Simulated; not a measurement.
# Angle-resolved view of the (111) face of fcc Al (6-atom slab), part 2 of 2

How far below the vacuum do the levels of the (111) face of fcc Al (6-atom slab) lie, and where along the normal do they sit?

From the literature, measured:
- Work function, clean Al(111): 4.24 eV (quoted literature experimental value). Quoted in “Microstructure, Corrosion and Mechanical Properties of TiC Particles/Al-5Mg Composite Fillers for Tungsten Arc Welding of 5083 Aluminum Alloy”, 2019, pmc:6766326.

DFT, PBEsol, plane-wave PAW, scalar-relativistic; PAW set soft_1.

So far, work function, upper face (eV): step 2 (relaxing the atoms) 4.21.

## (3) Layer-resolved bands, DOS and potential (continued)

Regions along c: top from 16.2 to 23.6 Å, middle from 11.5 to 16.2 Å.

States with weight above 0.08 nearest the zero at K of the zone, within the window kept, -8.0 to 2.1 eV (levels that the program groups as degenerate share a row):

```csv
E (eV),"weight, total","weight, top","weight, middle"
-3.19,1.00,0.17,0.67
-3.18,2.00,0.47,1.06
-2.76,2.00,0.84,0.33
-2.63,1.00,0.39,0.21
-2.05,1.00,0.41,0.19
-1.84,2.00,0.59,0.83
-1.38,1.00,0.29,0.42
-0.68,2.00,0.76,0.48
0.80,2.00,0.74,0.51
1.09,1.00,0.32,0.35
```

States with weight above 0.08 nearest the zero at Γ of the zone, within the window kept, -8.0 to 2.1 eV (levels that the program groups as degenerate share a row):

```csv
E (eV),"weight, total","weight, top","weight, middle"
-7.07,1.00,0.37,0.26
-5.35,1.00,0.35,0.30
-3.65,1.00,0.36,0.28
-1.53,1.00,0.37,0.25
0.58,1.00,0.37,0.26
```

States with weight above 0.08 nearest the zero at M of the zone, within the window kept, -8.0 to 2.1 eV (levels that the program groups as degenerate share a row):

```csv
E (eV),"weight, total","weight, top","weight, middle"
-3.83,1.00,0.37,0.26
-3.71,1.00,0.30,0.40
-2.99,1.00,0.32,0.36
-2.48,1.00,0.35,0.30
-1.33,1.00,0.38,0.23
-1.05,1.00,0.35,0.31
0.45,1.00,0.33,0.34
0.50,1.00,0.38,0.24
1.98,1.00,0.36,0.27
1.98,1.00,0.36,0.29
```

The largest force component on a free atom is 0.053 eV/Å, a little over the usual target of 0.03 eV/Å. The work function differs by 0.07 eV from that of the relaxation's coarser mesh, a measure of the mesh error. At the Fermi level the DOS is 2.81 states/eV a cell, and on the broadened curves Al 3p holds 67 % of the total there.

## (4) Z+1 stand-in on atom 1

System of this step: Al23Si. The cell holds 24 atoms: 1 Si and 23 Al. Its edges and angles: a = 5.727 Å, b = 5.727 Å, c = 27.690 Å, α = 90.0°, β = 90.0°, γ = 60.0°. It derives from Al. Regions: L1, 4 atoms (1 Si and 3 Al); L2, 4 atoms (4 Al); L3, 4 atoms (4 Al); mid, 4 atoms (4 Al); rest, 8 atoms (8 Al). Vacuum lies along c.

An atom with a screened core hole acts much like the next element, so total energies with that element on different sites give core-level shifts. The cell is repeated 2×2×1 to part the stand-in from its images.

input.yaml

```yaml
crystal:
  lattice:
    - [5.7270133843, 0.0, 0.0]
    - [2.8635066922, 4.9597390787, 0.0]
    - [0.0, 0.0, 27.6902171181]
  atoms:
    - { symbol: Si, position: [0.0, 0.0, 0.7089046576] }
    - { symbol: Al, position: [0.0, 0.5, 0.7089046576] }
    - { symbol: Al, position: [0.5, 0.0, 0.7089046576] }
    - { symbol: Al, position: [0.5, 0.5, 0.7089046576] }
    - { symbol: Al, position: [0.1666666667, 0.1666666667, 0.6247422607] }
    - { symbol: Al, position: [0.1666666667, 0.6666666667, 0.6247422607] }
    - { symbol: Al, position: [0.6666666667, 0.1666666667, 0.6247422607] }
    - { symbol: Al, position: [0.6666666667, 0.6666666667, 0.6247422607] }
    - { symbol: Al, position: [0.3333333333, 0.3333333333, 0.54221786] }
    - { symbol: Al, position: [0.3333333333, 0.8333333333, 0.54221786] }
    - { symbol: Al, position: [0.8333333333, 0.3333333333, 0.54221786] }
    - { symbol: Al, position: [0.8333333333, 0.8333333333, 0.54221786] }
    - { symbol: Al, position: [0.0, 0.0, 0.45778214] }
    - { symbol: Al, position: [0.0, 0.5, 0.45778214] }
    - { symbol: Al, position: [0.5, 0.0, 0.45778214] }
    - { symbol: Al, position: [0.5, 0.5, 0.45778214] }
    - { symbol: Al, position: [0.1666666667, 0.1666666667, 0.3752577393] }
    - { symbol: Al, position: [0.1666666667, 0.6666666667, 0.3752577393] }
    - { symbol: Al, position: [0.6666666667, 0.1666666667, 0.3752577393] }
    - { symbol: Al, position: [0.6666666667, 0.6666666667, 0.3752577393] }
    - { symbol: Al, position: [0.3333333333, 0.3333333333, 0.2910953424] }
    - { symbol: Al, position: [0.3333333333, 0.8333333333, 0.2910953424] }
    - { symbol: Al, position: [0.8333333333, 0.3333333333, 0.2910953424] }
    - { symbol: Al, position: [0.8333333333, 0.8333333333, 0.2910953424] }
kpoints:
  mp_grid: { grid: [12, 12, 1] }
scf:
  occupations: { method: fermi_dirac, width: 0.05 }
  n_extra_bands: 10
hamiltonian:
  xc: pbesol
  pseudopotentials: { kind: paw, paw: { folder: soft_1 }, xc_functional: pbe }
output:
  forces: true
  write_potential: true
  volumetric_format: []
efield:
  axis: 3
  dipole_correction: true
```

Started as:

```
> dft run input.yaml --threads 8 --pin off --max-ram 22528MiB --backend cpu --events-out ev --progress --plain --runs-dir out
```

It took 14 s on 8 threads of Arm Neoverse V1, shared host; peak memory 2 GiB; 1.8 min of CPU time.

Numbers from this step:

* free energy: -12682.3645 eV
* energy at zero smearing: -12682.3198 eV
* smearing term TS: 0.08938 eV
* Fermi energy: 1.970 eV
* symmetry operations: 6

## (5) Z+1 stand-in on atom 5

System of this step: Al23Si. The cell holds 24 atoms: 23 Al and 1 Si. Cell: a = 5.727 Å, b = 5.727 Å, c = 27.690 Å, α = 90.0°, β = 90.0°, γ = 60.0°. It derives from Al. Regions: L1, 4 atoms (4 Al); L2, 4 atoms (1 Si and 3 Al); L3, 4 atoms (4 Al); mid, 4 atoms (4 Al); rest, 8 atoms (8 Al). Vacuum lies along c.

The same swap on atom 5.

input.yaml: that of step 4 with these lines changed.

```diff
@@ -6,3 +6,3 @@
   atoms:
-    - { symbol: Si, position: [0.0, 0.0, 0.7089046576] }
+    - { symbol: Al, position: [0.0, 0.0, 0.7089046576] }
     - { symbol: Al, position: [0.0, 0.5, 0.7089046576] }
@@ -10,3 +10,3 @@
     - { symbol: Al, position: [0.5, 0.5, 0.7089046576] }
-    - { symbol: Al, position: [0.1666666667, 0.1666666667, 0.6247422607] }
+    - { symbol: Si, position: [0.1666666667, 0.1666666667, 0.6247422607] }
     - { symbol: Al, position: [0.1666666667, 0.6666666667, 0.6247422607] }
```

Elapsed: 14 s, on 8 threads; peak memory 2 GiB.

This step gave:

* free energy: -12682.3738 eV
* energy at zero smearing: -12682.3308 eV
* smearing term TS: 0.08592 eV
* Fermi energy: 1.979 eV

## (6) Z+1 stand-in on atom 9

System of this step: Al23Si. The cell holds 24 atoms: 23 Al and 1 Si. Its edges and angles: a = 5.727 Å, b = 5.727 Å, c = 27.690 Å, α = 90.0°, β = 90.0°, γ = 60.0°. It derives from Al. Regions: L1, 4 atoms (4 Al); L2, 4 atoms (4 Al); L3, 4 atoms (1 Si and 3 Al); mid, 4 atoms (4 Al); rest, 8 atoms (8 Al). Vacuum lies along c.

The same swap on atom 9.

input.yaml: that of step 5 with these lines changed.

```diff
@@ -10,3 +10,3 @@
     - { symbol: Al, position: [0.5, 0.5, 0.7089046576] }
-    - { symbol: Si, position: [0.1666666667, 0.1666666667, 0.6247422607] }
+    - { symbol: Al, position: [0.1666666667, 0.1666666667, 0.6247422607] }
     - { symbol: Al, position: [0.1666666667, 0.6666666667, 0.6247422607] }
@@ -14,3 +14,3 @@
     - { symbol: Al, position: [0.6666666667, 0.6666666667, 0.6247422607] }
-    - { symbol: Al, position: [0.3333333333, 0.3333333333, 0.54221786] }
+    - { symbol: Si, position: [0.3333333333, 0.3333333333, 0.54221786] }
     - { symbol: Al, position: [0.3333333333, 0.8333333333, 0.54221786] }
```

Run time: 14 s. Hardware: 8 threads; peak memory 2 GiB.

This step gave:

```
free energy             : -12682.3621 eV
energy at zero smearing : -12682.3218 eV
smearing term TS        : 0.08061 eV
```

## (7) Z+1 stand-in on atom 13

System of this step: Al23Si. The cell holds 24 atoms: 23 Al and 1 Si. Cell: a = 5.727 Å, b = 5.727 Å, c = 27.690 Å, α = 90.0°, β = 90.0°, γ = 60.0°. It derives from Al. Regions: L1, 4 atoms (4 Al); L2, 4 atoms (4 Al); L3, 4 atoms (4 Al); mid, 4 atoms (1 Si and 3 Al); rest, 8 atoms (8 Al). Vacuum lies along c.

The same swap on atom 13.

input.yaml: that of step 6 with these lines changed.

```diff
@@ -14,3 +14,3 @@
     - { symbol: Al, position: [0.6666666667, 0.6666666667, 0.6247422607] }
-    - { symbol: Si, position: [0.3333333333, 0.3333333333, 0.54221786] }
+    - { symbol: Al, position: [0.3333333333, 0.3333333333, 0.54221786] }
     - { symbol: Al, position: [0.3333333333, 0.8333333333, 0.54221786] }
@@ -18,3 +18,3 @@
     - { symbol: Al, position: [0.8333333333, 0.8333333333, 0.54221786] }
-    - { symbol: Al, position: [0.0, 0.0, 0.45778214] }
+    - { symbol: Si, position: [0.0, 0.0, 0.45778214] }
     - { symbol: Al, position: [0.0, 0.5, 0.45778214] }
```

Run time: 14 s. Hardware: 8 threads; peak memory 2 GiB.

## (8) Shifts from the Z+1 runs

An atom with a screened core hole acts like the next element, so the difference of two such total energies is the shift between the two sites; positive is more bound. Shifts count from the last listed atom of each element.

```csv
atom,region,replaced by,shell meant,free energy (eV),shift (eV)
Al1,layer 1,Si,2p,-12682.364,-0.00
Al5,layer 2,Si,2p,-12682.374,-0.01
Al9,layer 3,Si,2p,-12682.362,+0.00
Al13,middle,Si,2p,-12682.362,+0.00
```

The stand-in's nearest image is 5.7 Å away. The method gives no absolute levels and the same shift for every shell of an atom. Sites with equal energies can be equivalent by symmetry.

## (9) Summary of results

```json
{
 "work function": "4.14 eV",
 "Al core shifts among the listed atoms, from the last listed one": "-0.01 to +0.00 eV"
}
```

In words: The Fermi level of the (111) face of fcc Al (6-atom slab) lies 4.14 eV below the vacuum. No level with weight over 0.3 between −3.0 and 2.1 eV at the labelled points has over 36 % of its weight in the top region and under 6 % in the middle, the test used here for a surface state; levels near these limits can still be surface states of a thicker slab. Core shifts by the Z+1 route: Al -0.01 to +0.00 eV. At 21.2 eV the valence spectrum has its highest listed peaks within 10.8 eV at 0.1 eV (Al 3s), 0.6 eV (Al 3s), 1.1 eV (Al 3s), 3.0 eV (Al 3s) and 5.0 eV (Al 3s). At 1486.7 eV the valence spectrum has its highest listed peaks within 12.4 eV at 0.1 eV (Al 3s), 0.6 eV (Al 3s), 1.1 eV (Al 3s), 4.0 eV (Al 3s) and 5.0 eV (Al 3s). The shell named is the one with most of the intensity, cross sections included, not always the one with most states there. In the main run, from 1486.7 eV towards hard X-rays the Al 3s share grows by 10 points, as its cross section falls more slowly with photon energy than those of the shells it gains on. Against experiment, the work function is 4.14 eV here and 4.24 eV measured (quoted in “Microstructure, Corrosion and Mechanical Properties of TiC Particles/Al-5Mg Composite Fillers for Tungsten Arc Welding of 5083 Aluminum Alloy”, 2019, pmc:6766326), 0.10 eV lower in the calculation. Small or evenly spaced maxima in the DOS and spectra can be ripples of the k-mesh or the slab's few quantum-well levels. The slab's own atoms span 11.6 Å, so bulk bands appear as a few quantum-well levels, and states of the two faces can mix.

[Logs are printed without paths, hosts, clocks, repeated set-up lines and the standing remarks that a program may print on its own settings, such as how far it seeks lower states.]

[Hosts, paths, dates, database ids (printed as entryN), source tags and the programs' standing remarks are cut or masked in the printed files.]

[Maps of the electrostatic potential energy from the program leave out the sawtooth potential of an applied field or a dipole correction, so their vacuum need not be flat; work functions include it.]
